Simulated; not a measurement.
# Lattice dynamics of HfS2 (P-3m1)

How does HfS2 (P-3m1) vibrate, and is this structure a minimum?

Program: an electronic-structure code. Level of theory: DFT PBEsol, scalar-relativistic, plane waves, PAW. Results are calculated unless marked as measured.

**What experiment says.**

“Stress-Tuned Optical Transitions in Layered 1T-MX2 (M=Hf, Zr, Sn; X=S, Se) Crystals” (2022, pmc:9565717) quotes from earlier work for HfS2, 1T layered (bulk crystal): lattice constant a (a, quoted experimental value) 3.63 Å [Literature value; measurement temperature not stated.]; lattice constant c (c, quoted experimental value) 5.86 Å [Literature value; measurement temperature not stated.].

For HfS2, 1T octahedral layered (bulk crystal), “Stress-Tuned Optical Transitions in Layered 1T-MX2 (M= Hf, Zr, Sn; X= S, Se) Crystals” (2022, arxiv:2210.12074) quotes earlier work: band gap (fundamental indirect gap, quoted from earlier experiment) 1.96 eV [Literature value; other experiments cited in the same table give 1.80 and 1.87 eV.].

## (1) The structure

It takes space group P-3m1 (No. 164, trigonal). Conventional cell: a = 3.640 Å, b = 3.640 Å, c = 6.056 Å, α = 90.00°, β = 90.00°, γ = 120.00°. Hf has 6 S at 2.54 Å nearest. Nearest to S lie 3 Hf at 2.54 Å. Farther neighbours and most contacts between anions are not listed.

As a file:

```cif
data_structure
_symmetry_space_group_name_H-M 'P 1'
_symmetry_Int_Tables_number 1
_cell_length_a 3.6397
_cell_length_b 3.6397
_cell_length_c 6.0556
_cell_angle_alpha 90.000
_cell_angle_beta 90.000
_cell_angle_gamma 120.000
_cell_volume 69.47
loop_
_atom_site_label
_atom_site_type_symbol
_atom_site_fract_x
_atom_site_fract_y
_atom_site_fract_z
_atom_site_occupancy
Hf1 Hf 0.00000 0.00000 0.00000 1
S2 S 0.66667 0.33333 0.76395 1
S3 S 0.33333 0.66667 0.23605 1
```

## (2) Bringing the structure to rest

The cell and atoms are relaxed, since residual forces and stress would shift the frequencies.

File input.yaml:

```yaml
crystal:
  lattice:
    - [3.63966418, 0.0, 0.0]
    - [-1.81983209, 3.1520416411, 0.0]
    - [0.0, 0.0, 6.05556247]
  atoms:
    - { symbol: Hf, position: [0.0, 0.0, 0.0] }
    - { symbol: S, position: [0.66666667, 0.33333333, 0.76395205] }
    - { symbol: S, position: [0.33333333, 0.66666667, 0.23604795] }
kpoints:
  mp_grid: { grid: [9, 9, 4] }
hamiltonian:
  xc: pbesol
scf:
  occupations: { method: gaussian, width: 0.02 }
output:
  forces: true
  stress: true
  eigenvalues: true
  write_density: true
  write_potential: true
  elf: true
  volumetric_format: npy
relax:
  adjacent_minimum: "off"
  f_tol: 0.005
  max_steps: 80
  cell: { stress_tol: 0.05 }
```

Command:

```bash
$ dft run input.yaml --threads 4 --pin off --max-ram 14336MiB --backend cpu --events-out ev --progress --plain --runs-dir out
```

Numbers of over 12 decimals in the logs are rounded to 6 here.

Output:

```text
Engine: dft, aarch64-unknown-linux-gnu
Pseudopotentials: kind: paw
Pseudopotential: Hf, paw, valence charge 26, recommended cutoff 420 eV (normal), Hf.paw
Pseudopotential: S, paw, valence charge 6, recommended cutoff 420 eV (normal), S.paw
Functional definition: PBEsol
  exchange = pbesol_x
  correlation = pbesol_c
Crystal: 3 atoms, lattice volume = 69.472 Å³
Basis set: ecut = 420 eV, 1317 PW (Γ), exchange–correlation on 50×50×90 points (8 copies of the dense FFT grid, shifted against one another)
Bands: 23, of which v1, the nominal top of the filled ones, is band 19 counted from 1 (18 counted from 0)
Symmetry: 12 space group operations
Space group: P-3m1 (ITA 164), of the structure as read, at distance tolerance 4.1e-5 Å
k-points: 43 of 324
Non-local potential: Hf, projectors of the file, l = 0: 3, l = 1: 2, l = 2: 2, l = 3: 3
Non-local potential: S, projectors of the file, l = 0: 2, l = 1: 2, l = 2: 2
PAW form: soft (Blöchl's): semilocal exchange-correlation on the pseudo side does not see the compensation charge
PAW frozen core: Hf, regenerated for the run's functional, and the local potential with it (the file was generated under x = pbe(κ = 0.804, μ = 0.219515), c = pbe(β = 0.066725))
PAW frozen core: S, regenerated for the run's functional, and the local potential with it (the file was generated under x = pbe(κ = 0.804, μ = 0.219515), c = pbe(β = 0.066725))
PAW one-centre angular grid: Hf, 590 points (default); XC on 64 Gauss nodes
PAW one-centre angular grid: S, 110 points (default); XC on 64 Gauss nodes
Initial density: superposition of atomic densities (neutral atoms: chi_scale 0, normalization atom), corrected by the library's trained network
Initial wavefunctions: pseudopotential atomic-orbital guess
Functional: x = pbesol(κ = 0.804, μ = 0.123457), c = pbesol(β = 0.046)
SCF iter   1: F=—  HF=-17372.569688 eV  |F-HF|=—  |Δ(HF+E_count)|=         —  Δρ=5.43e-3  dr2=4.24e-2  ethr=1.77e-3  ⟨swp⟩=6.0  Hψ=4229  notcnv=0
preconditioner: auto → Resta (q_TF=auto, 2.467 Å⁻¹)  ε∞=5.4  [insulator: Δε(μ)=1.015 eV  Ē_g=11.631 eV  σ=0.020 eV  W_gap=1.00  n_scr=22 (ndim 8)  ℏωp=24.4 eV  f_vac=0.109  D(μ)=0.00/eV (n_scr^D=0)  ε∞_Penn≈5.4]
SCF iter   2: F=—  HF=-17372.560994 eV  |F-HF|=—  |Δ(HF+E_count)|=   8.69e-3  Δρ=1.64e-3  dr2=2.15e-3  ethr=1.12e-4  ⟨swp⟩=2.0  Hψ=1675  notcnv=0
SCF iter   3: F=—  HF=-17372.560920 eV  |F-HF|=—  |Δ(HF+E_count)|=   7.41e-5  Δρ=6.84e-4  dr2=3.04e-4  ethr=5.65e-6  ⟨swp⟩=2.0  Hψ=1629  notcnv=0
SCF iter   4: F=—  HF=-17372.560964 eV  |F-HF|=—  |Δ(HF+E_count)|=   4.41e-5  Δρ=3.64e-4  dr2=1.18e-4  ethr=8.01e-7  ⟨swp⟩=2.2  Hψ=1697  notcnv=0
SCF iter   5: F=—  HF=-17372.561014 eV  |F-HF|=—  |Δ(HF+E_count)|=   5.00e-5  Δρ=8.88e-5  dr2=9.16e-6  ethr=3.10e-7  ⟨swp⟩=2.8  Hψ=1592  notcnv=0
SCF iter   6: F=—  HF=-17372.561016 eV  |F-HF|=—  |Δ(HF+E_count)|=   2.63e-6  Δρ=2.55e-5  dr2=6.97e-7  ethr=2.41e-8  ⟨swp⟩=2.0  Hψ=1806  notcnv=0
SCF iter   7: F=-17372.561018 eV  HF=-17372.561017 eV  |F-HF|=5.24e-8  |Δ(HF+E_count)|=   9.86e-7  Δρ=6.29e-6  dr2=3.97e-8  ethr=2.63e-10  ⟨swp⟩=10.1  Hψ=7551  notcnv=0
SCF 1 converged in 7 iterations: F = -17372.561018 eV  dr2 = 3.97e-8
  greatest PAW one-centre occupation: 0.998 electrons in one spin orbital (limit 2), on the Hf atom at site 0 (counted from 0), in its partial waves of l = 3
relax step   1: F+E_penalty+E_count = -17372.56101752 eV  Δ(F+E_penalty+E_count) = +0.000e0 eV  max|allowed force component| = 1.261e-2 eV/Å  Δτ_max = 0.0000 Å  P = -1.480 GPa  Ω = 69.472 Å³  (7 SCF iters, dr2 threshold 1.00e-7 eV, accepted)
Crystal: 3 atoms, lattice volume = 65.613 Å³
Basis set: ecut = 420 eV, 1287 PW (Γ), exchange–correlation on 50×50×90 points (8 copies of the dense FFT grid, shifted against one another)
Initial density: handed on by an earlier stage of this run
Initial wavefunctions: those handed on with the density
iter 1 solved again at ethr=3.45e-4 eV; its pass at ethr=3.10e-3 eV (dr2=1.31e-1 eV) is discarded
SCF iter   1: F=—  HF=-17372.588306 eV  |F-HF|=—  |Δ(HF+E_count)|=         —  Δρ=6.87e-3  dr2=1.32e-1  ethr=3.45e-4  ⟨swp⟩=1.0  Hψ=5767  notcnv=0
preconditioner: auto → Resta (q_TF=auto, 2.491 Å⁻¹)  ε∞=5.6  [insulator: Δε(μ)=0.667 eV  Ē_g=11.720 eV  σ=0.020 eV  W_gap=1.00  n_scr=22 (ndim 8)  ℏωp=25.1 eV  f_vac=0.059  D(μ)=0.00/eV (n_scr^D=0)  ε∞_Penn≈5.6]
SCF iter   2: F=—  HF=-17372.563275 eV  |F-HF|=—  |Δ(HF+E_count)|=   2.50e-2  Δρ=2.60e-3  dr2=1.26e-2  ethr=3.45e-4  ⟨swp⟩=2.0  Hψ=1390  notcnv=0
SCF iter   3: F=—  HF=-17372.560205 eV  |F-HF|=—  |Δ(HF+E_count)|=   3.07e-3  Δρ=1.09e-3  dr2=2.08e-3  ethr=3.30e-5  ⟨swp⟩=2.0  Hψ=1757  notcnv=0
SCF iter   4: F=—  HF=-17372.559738 eV  |F-HF|=—  |Δ(HF+E_count)|=   4.67e-4  Δρ=6.44e-4  dr2=4.44e-4  ethr=5.48e-6  ⟨swp⟩=2.0  Hψ=1620  notcnv=0
SCF iter   5: F=—  HF=-17372.559669 eV  |F-HF|=—  |Δ(HF+E_count)|=   6.90e-5  Δρ=2.64e-4  dr2=5.79e-5  ethr=1.17e-6  ⟨swp⟩=2.0  Hψ=1634  notcnv=0
SCF iter   6: F=—  HF=-17372.559729 eV  |F-HF|=—  |Δ(HF+E_count)|=   6.01e-5  Δρ=6.06e-5  dr2=2.32e-6  ethr=1.52e-7  ⟨swp⟩=2.0  Hψ=1447  notcnv=0
SCF iter   7: F=-17372.559733 eV  HF=-17372.559733 eV  |F-HF|=1.40e-8  |Δ(HF+E_count)|=   3.79e-6  Δρ=1.01e-5  dr2=9.70e-8  ethr=7.89e-10  ⟨swp⟩=10.7  Hψ=9054  notcnv=0
SCF 2 converged in 7 iterations: F = -17372.559733 eV  dr2 = 9.70e-8
relax step   2: F+E_penalty+E_count = -17372.55973315 eV  Δ(F+E_penalty+E_count) = +1.284e-3 eV  max|allowed force component| = 1.753e-1 eV/Å  Δτ_max = 0.0633 Å  P = +0.533 GPa  Ω = 65.613 Å³  energy of the carried Pulay correction = +5.326e-4 eV  (7 SCF iters, dr2 threshold 3.00e-7 eV, rejected (line search))
Crystal: 3 atoms, lattice volume = 67.223 Å³
Basis set: ecut = 420 eV, 1293 PW (Γ), exchange–correlation on 50×50×90 points (8 copies of the dense FFT grid, shifted against one another)
iter 1 solved again at ethr=7.36e-5 eV; its pass at ethr=3.10e-3 eV (dr2=2.80e-2 eV) is discarded
SCF iter   1: F=—  HF=-17372.579374 eV  |F-HF|=—  |Δ(HF+E_count)|=         —  Δρ=3.18e-3  dr2=2.71e-2  ethr=7.36e-5  ⟨swp⟩=1.8  Hψ=5738  notcnv=0
preconditioner: auto → Resta (q_TF=auto, 2.481 Å⁻¹)  ε∞=5.5  [insulator: Δε(μ)=1.004 eV  Ē_g=11.686 eV  σ=0.020 eV  W_gap=1.00  n_scr=22 (ndim 8)  ℏωp=24.8 eV  f_vac=0.088  D(μ)=0.00/eV (n_scr^D=0)  ε∞_Penn≈5.5]
SCF iter   2: F=—  HF=-17372.574127 eV  |F-HF|=—  |Δ(HF+E_count)|=   5.25e-3  Δρ=1.29e-3  dr2=2.97e-3  ethr=7.14e-5  ⟨swp⟩=2.0  Hψ=1395  notcnv=0
SCF iter   3: F=—  HF=-17372.573444 eV  |F-HF|=—  |Δ(HF+E_count)|=   6.83e-4  Δρ=5.41e-4  dr2=4.81e-4  ethr=7.81e-6  ⟨swp⟩=2.0  Hψ=1583  notcnv=0
SCF iter   4: F=—  HF=-17372.573338 eV  |F-HF|=—  |Δ(HF+E_count)|=   1.06e-4  Δρ=3.19e-4  dr2=1.12e-4  ethr=1.27e-6  ⟨swp⟩=2.0  Hψ=1616  notcnv=0
SCF iter   5: F=—  HF=-17372.573326 eV  |F-HF|=—  |Δ(HF+E_count)|=   1.19e-5  Δρ=1.22e-4  dr2=1.25e-5  ethr=2.96e-7  ⟨swp⟩=2.0  Hψ=1633  notcnv=0
SCF iter   6: F=—  HF=-17372.573347 eV  |F-HF|=—  |Δ(HF+E_count)|=   2.06e-5  Δρ=3.03e-5  dr2=6.12e-7  ethr=3.30e-8  ⟨swp⟩=2.0  Hψ=1439  notcnv=0
SCF iter   7: F=—  HF=-17372.573346 eV  |F-HF|=—  |Δ(HF+E_count)|=   3.32e-7  Δρ=5.14e-6  dr2=2.51e-8  ethr=1.61e-9  ⟨swp⟩=2.0  Hψ=1630  notcnv=0
SCF iter   8: F=—  HF=-17372.573346 eV  |F-HF|=—  |Δ(HF+E_count)|=   4.32e-8  Δρ=1.64e-6  dr2=2.60e-9  ethr=6.61e-11  ⟨swp⟩=2.0  Hψ=1781  notcnv=0
SCF iter   9: F=—  HF=-17372.573346 eV  |F-HF|=—  |Δ(HF+E_count)|=   4.85e-9  Δρ=6.14e-7  dr2=2.88e-10  ethr=6.84e-12  ⟨swp⟩=2.0  Hψ=1806  notcnv=0
SCF iter  10: F=-17372.573346 eV  HF=-17372.573346 eV  |F-HF|=7.28e-12  |Δ(HF+E_count)|=  4.98e-10  Δρ=1.11e-7  dr2=1.29e-11  ethr=1.00e-12  ⟨swp⟩=4.8  Hψ=5146  notcnv=0
SCF 3 converged in 10 iterations: F = -17372.573346 eV  dr2 = 1.29e-11
relax step   3: F+E_penalty+E_count = -17372.57334632 eV  Δ(F+E_penalty+E_count) = -1.233e-2 eV  max|allowed force component| = 1.436e-2 eV/Å  Δτ_max = 0.0298 Å  P = -0.024 GPa  Ω = 67.223 Å³  energy of the carried Pulay correction = +3.067e-4 eV  (10 SCF iters, accepted)
[...]
relax step   4: F+E_penalty+E_count = -17372.57365338 eV  Δ(F+E_penalty+E_count) = -3.071e-4 eV  max|allowed force component| = 1.893e-3 eV/Å  Δτ_max = 0.0083 Å  P = -0.015 GPa  Ω = 66.863 Å³  energy of the carried Pulay correction = +3.568e-4 eV  (7 SCF iters, dr2 threshold 1.29e-8 eV, accepted)
[...]
relax step   5: F+E_penalty+E_count = -17372.57384175 eV  Δ(F+E_penalty+E_count) = -1.884e-4 eV  max|allowed force component| = 5.598e-3 eV/Å  Δτ_max = 0.0084 Å  P = +0.002 GPa  Ω = 66.485 Å³  energy of the carried Pulay correction = +4.097e-4 eV  (6 SCF iters, dr2 threshold 3.35e-8 eV, accepted)
[...]
relax step   6: F+E_penalty+E_count = -17372.57385203 eV  Δ(F+E_penalty+E_count) = -1.029e-5 eV  max|allowed force component| = 1.670e-3 eV/Å  Δτ_max = 0.0001 Å  P = -0.001 GPa  Ω = 66.476 Å³  energy of the carried Pulay correction = +4.108e-4 eV  (5 SCF iters, dr2 threshold 1.96e-9 eV, accepted)
Basis set: ecut = 420 eV, 1291 PW (Γ), exchange–correlation on 50×50×80 points (8 copies of the dense FFT grid, shifted against one another)
Initial wavefunctions: pseudopotential atomic-orbital guess (no wavefunctions were taken with the density)
iter 1 solved again at ethr=2.76e-7 eV; its pass at ethr=3.10e-3 eV (dr2=1.05e-4 eV) is discarded
SCF iter   1: F=—  HF=-17372.573464 eV  |F-HF|=—  |Δ(HF+E_count)|=         —  Δρ=3.58e-5  dr2=1.06e-7  ethr=2.76e-7  ⟨swp⟩=3.0  Hψ=6918  notcnv=0
SCF iter   2: F=—  HF=-17372.573465 eV  |F-HF|=—  |Δ(HF+E_count)|=   9.91e-7  Δρ=2.75e-5  dr2=2.94e-7  ethr=2.80e-10  ⟨swp⟩=3.1  Hψ=2401  notcnv=0
SCF iter   3: F=—  HF=-17372.573465 eV  |F-HF|=—  |Δ(HF+E_count)|=   6.25e-8  Δρ=1.39e-5  dr2=3.93e-8  ethr=2.80e-10  ⟨swp⟩=2.0  Hψ=1784  notcnv=0
SCF iter   4: F=—  HF=-17372.573465 eV  |F-HF|=—  |Δ(HF+E_count)|=   9.38e-9  Δρ=3.41e-6  dr2=2.65e-9  ethr=1.03e-10  ⟨swp⟩=2.6  Hψ=1871  notcnv=0
SCF iter   5: F=—  HF=-17372.573465 eV  |F-HF|=—  |Δ(HF+E_count)|=  8.59e-10  Δρ=5.29e-7  dr2=6.01e-11  ethr=6.97e-12  ⟨swp⟩=2.0  Hψ=1754  notcnv=0
SCF iter   6: F=-17372.573465 eV  HF=-17372.573465 eV  |F-HF|=7.28e-12  |Δ(HF+E_count)|=  1.02e-10  Δρ=1.34e-7  dr2=6.49e-12  ethr=1.00e-12  ⟨swp⟩=6.0  Hψ=4678  notcnv=0
SCF 7 converged in 6 iterations: F = -17372.573465 eV  dr2 = 6.49e-12
relax step   7: F+E_penalty+E_count = -17372.57346460 eV  Δ(F+E_penalty+E_count) = +3.874e-4 eV  max|allowed force component| = 1.439e-3 eV/Å  Δτ_max = 0.0000 Å  P = -0.002 GPa  Ω = 66.476 Å³  stress off target by 1.24e-2 GPa  SCF on the basis re-selected at this cell (its energy is not comparable with the rows above)  (6 SCF iters)
basis re-selected at this cell: Δ(F+E_penalty+E_count) = +3.874e-4 eV, ΔP = -0.001 GPa vs the last step (what re-selecting the basis moved, of the pressure what is left beyond the Pulay correction that the steps carried, after the strain that the cell walked since its last selection, with what the two solves' SCF thresholds leave and, on support functions, any second-order correction that the steps lacked; it is no measure of the basis error at this ecutwfc). The dense FFT grid was sized anew with the basis: this SCF ran on 25×25×40 points, the steps before it on 25×25×45, so part of this shift can come from that change (see relax.cell in the input reference). [rest of the remark cut]
SCF converged after 6 iterations
Free energy (F): -17372.573465 eV
Harris-Foulkes:  -17372.573465 eV  (|F-HF|=7.28e-12)
Internal energy: -17372.573465 eV  (E = F + TS)
E sigma→0 (E₀):  -17372.573465 eV
Fermi energy:    9.511286 eV
--- Per-component energies (eV) ---
  E_band       = -207.178702
  E_kinetic    = 634.999325
  E_local      = -8279.519281  (includes V_loc(G=0)·N_el)
  E_nonlocal   = -1180.778110
  E_hartree    = 3823.522487
  E_xc         = -489.750755
  E_vxc        = -440.427392  (∫ρ·V_xc dr)
  E_paw        = -7974.933476  (= ΣΔE_a)
  E_vpaw       = 1411.501741  (= ΣTr[D̂ρ^β])
  E_aug_tail   = 0.000002  (compensation charges beyond the density's cutoff)
  E_ewald      = -3907.488648
  E_core_change = 1.374990  (= ΣΔE_core)
  E_smearing   = -0.000000  (= −TS)
  E_closure    = 0.000000  (closes the sum)
  Σ components = -17372.573465   (vs F -17372.573465, Δ=0.00e0)
--- Forces (eV/Å), atoms counted from 1 ---
  atom   1  Hf     0.00000000     0.00000000     0.00000000
  atom   2  S      0.00000000    -0.00000000     0.00143850
  atom   3  S     -0.00000000     0.00000000    -0.00143850
  max |Σ_I F_I| component: 9.25e-18 eV/Å
--- Stress (GPa, compression-positive) ---
        0.003359       0.000000       0.000000
        0.000000       0.003359      -0.000000
        0.000000      -0.000000      -0.012361
  P = ⅓ Tr σ = -0.0019 GPa (-0.019 kbar)
--- Band table (eV; the first three rows and the last of 43) ---
  k-point 0: bands = [... 15 lower, 6.2552, 8.9953, 9.0303, 9.0303, 10.9711, 10.9711, 11.5277, 14.4772]
  k-point 1: bands = [... 15 lower, 6.2726, 8.1114, 8.9687, 8.9687, 10.9515, 10.9515, 11.7689, 14.6733]
  k-point 2: bands = [... 15 lower, 6.2905, 7.1578, 8.9084, 8.9084, 10.9317, 10.9317, 11.8766, 14.8859]
  k-point 42: bands = [... 15 lower, 5.2393, 6.7987, 7.1587, 7.1587, 11.8182, 12.3358, 12.3358, 15.3333]
--- Relaxed structure (6 steps of the walk, 5 accepted, 1 SCFs on fresh bases) ---
  F+E_penalty+E_count = -17372.57346460 eV   max|allowed force component| = 1.439e-3 eV/Å   (the final SCF, on the basis selected at the relaxed cell)
  cell:  # Å, volume = 66.4761 Å³
    - [3.592872, 0, -8.321217054511405e-18]
    - [-1.796436, 3.111519, 4.160608527255692e-18]
    - [-1.3844587634515486e-17, 0, 5.946362]
  atoms:
    - { symbol: Hf, position: [0, 0, 0] }
    - { symbol: S, position: [0.666667, 0.333333, 0.756273] }
    - { symbol: S, position: [0.333333, 0.666667, 0.243727] }
```

It took 8.1 s on 4 threads of Arm Neoverse V2, shared host; peak memory 0.42 GiB.

Step by step:

| step | energy less that of the first step (eV) | largest force component (eV/Å) | pressure (GPa) | volume (Å³) |
| --- | --- | --- | --- | --- |
| 1 | 0.0000 | 0.0126 | -1.48 | 69.47 |
| 2 | 0.0013 | 0.1753 | 0.53 | 65.61 |
| 3 | -0.0123 | 0.0144 | -0.02 | 67.22 |
| 4 | -0.0126 | 0.0019 | -0.02 | 66.86 |
| 5 | -0.0128 | 0.0056 | 0.00 | 66.48 |
| 6 | -0.0128 | 0.0017 | 0.00 | 66.48 |
| 7* | -0.0124 | 0.0014 | 0.00 | 66.48 |

Relaxation steps marked * repeat the geometry before them on a plane-wave basis chosen anew for their cell, so energy and pressure can jump there. Relaxation step 2 was tried and not accepted.

Forces are held to the 12 operations that the run works with; a distortion that breaks them can't arise in this run.

| conventional cell, symmetrised | before | after | change |
| --- | --- | --- | --- |
| a (Å) | 3.640 | 3.593 | -1.3 % |
| b (Å) | 3.640 | 3.593 | -1.3 % |
| c (Å) | 6.056 | 5.946 | -1.8 % |
| volume (Å³/atom) | 23.16 | 22.16 | -4.3 % |

The atoms that moved most (Å, as changes of fractional coordinates times the final cell):

| atom | dx | dy | dz | length |
| --- | --- | --- | --- | --- |
| S3 | 0.000 | 0.000 | 0.046 | 0.046 |
| S2 | 0.000 | 0.000 | -0.046 | 0.046 |

Final coordinates:

```
Hf S
1.0
     3.59287    0.00000    0.00000
    -1.79644    3.11152    0.00000
     0.00000    0.00000    5.94636
Hf S
1 2
Direct
  0.00000 0.00000 0.00000
  0.66667 0.33333 0.75627
  0.33333 0.66667 0.24373
```

Numbers from this step:

```yaml
pressure: -0.001881 GPa
gap_on_the_k_mesh: 0.9615 eV
volume_per_atom: 22.16 Å³
direct_gap_on_mesh: 1.821 eV
```

Electrostatic potential energy in the ac plane at fractional y = 0.000, with atoms of Hf within 0.2 Å of it. With pseudopotentials it is smooth inside the atoms' cores, unlike the true potential.

Values in eV, 23 rows by 14 columns, each cell a mean:
```
-28 -30 -30 -17  -1   6  10  11   9   5  -5 -21 -31 -30
-32 -31 -24 -10   2   7  10  11  10   7   0 -14 -26 -31
-24 -20 -12  -1   5   8  10  10  10   8   4  -4 -14 -22
 -6  -3   1   5   8   9   9   9   9   9   8   4   0  -4
  5   6   7   9  10   9   8   7   8   9  10   9   7   5
 10  10  11  11  11  10   8   7   8  10  11  11  11  10
 12  12  13  13  12  11   9   9  10  11  12  13  13  12
 14  14  14  14  13  12  11  11  12  12  13  14  14  14
 14  14  14  14  14  13  13  13  13  14  14  14  14  14
 15  15  15  15  15  14  14  14  14  14  15  15  15  15
 15  15  15  15  15  15  15  15  15  15  15  15  15  15
 15  15  15  15  15  15  15  15  15  15  15  15  15  15
 15  15  15  15  15  14  14  14  14  15  15  15  15  15
 15  15  15  14  14  14  13  13  13  14  14  14  15  15
 14  14  14  14  13  12  12  11  12  13  13  14  14  14
 13  13  13  13  12  11  10   9  10  11  12  13  13  13
 10  11  11  12  11  10   8   8   8  10  11  12  11  11
  6   7   8  10  10   9   8   7   8   9  10   9   8   6
 -3  -1   3   6   9   9   9   8   9   9   8   6   2  -1
-19 -15  -8   1   6   9  10  10  10   8   5  -1  -9 -17
-32 -30 -22  -8   3   8  10  11  10   7   1 -12 -24 -31
-29 -31 -30 -16  -1   6  10  11   9   6  -4 -20 -30 -31
-25 -29 -32 -20  -3   6  10  11   9   5  -6 -24 -32 -28
```
Columns run along a (3.6 Å; values clipped at the 3rd and 97th percentile), rows up along c (5.9 Å). Atoms in or near the plane, at fractional coordinates: Hf at (0.00, 0.00).

Valence density in the ac plane at fractional y = 0.000, with atoms of Hf within 0.2 Å of it. It is the smooth field of the valence electrons, not physical close to the nuclei.

Ten steps, logarithmic in the rise over the least value, from '0' (0 e/Å³) to '9' (33 e/Å³), each cell a mean:
```
98741100012579
77531111111367
54321111111235
22111111111112
00011111111000
00001111111000
00000111110000
00000011100000
00000000000000
00000000000000
00000000000000
00000000000000
00000000000000
00000000000000
00000001000000
00000111110000
00001111111000
00001111111000
11111111111111
43211111111134
76531111111357
98641100012478
99741100012579
```
Columns run along a (3.6 Å), rows up along c (5.9 Å). Atoms in or near the plane, at fractional coordinates: Hf at (0.00, 0.00).

ELF in the ac plane at fractional y = 0.000, with atoms of Hf within 0.2 Å of it. It is the smooth field of the valence electrons, not physical close to the nuclei.

Ten even steps from '_' (0.01) to '@' (0.84), each cell a mean:
```
@@@@@@++....::--::..::##@@@@
@@@@##==..::==++==::::++%%@@
##**==::::++######==::::++**
::::..::++##%%%%%%##==....::
____..==##%%@@@@@@%%**--..__
____::++##@@@@@@@@%%##==..__
__..::==##%%@@@@@@%%**==..__
____..--**##%%%%%%##++--..__
______::==++******++--..____
________..::----::::..______
____________________________
____________________________
________......::....________
______..--++****++==--..____
____..--++##%%%%%%##++::..__
____::==##%%@@@@%%%%**--..__
____::++##%%@@@@@@%%##==..__
____..==##%%@@@@@@%%**--..__
......::++%%%%@@%%##++::....
**++--::--**##%%##++::::--++
@@@@##--..--++**++::..==##@@
@@@@@@++....----::..::**@@@@
@@@@@@**::..::::....::##@@@@
```
Columns run along a (3.6 Å), rows up along c (5.9 Å). Atoms in or near the plane, at fractional coordinates: Hf at (0.00, 0.00).

In this step the volume went from 23.16 to 22.16 Å³/atom.

(Part 1 of 2 ends here.)

[Logs are printed without paths, hosts, clocks, repeated set-up lines and the standing remarks that a program may print on its own settings, such as how far it seeks lower states.]

[Hosts, paths, dates, database ids (printed as entryN), source tags and the programs' standing remarks are cut or masked in the printed files.]
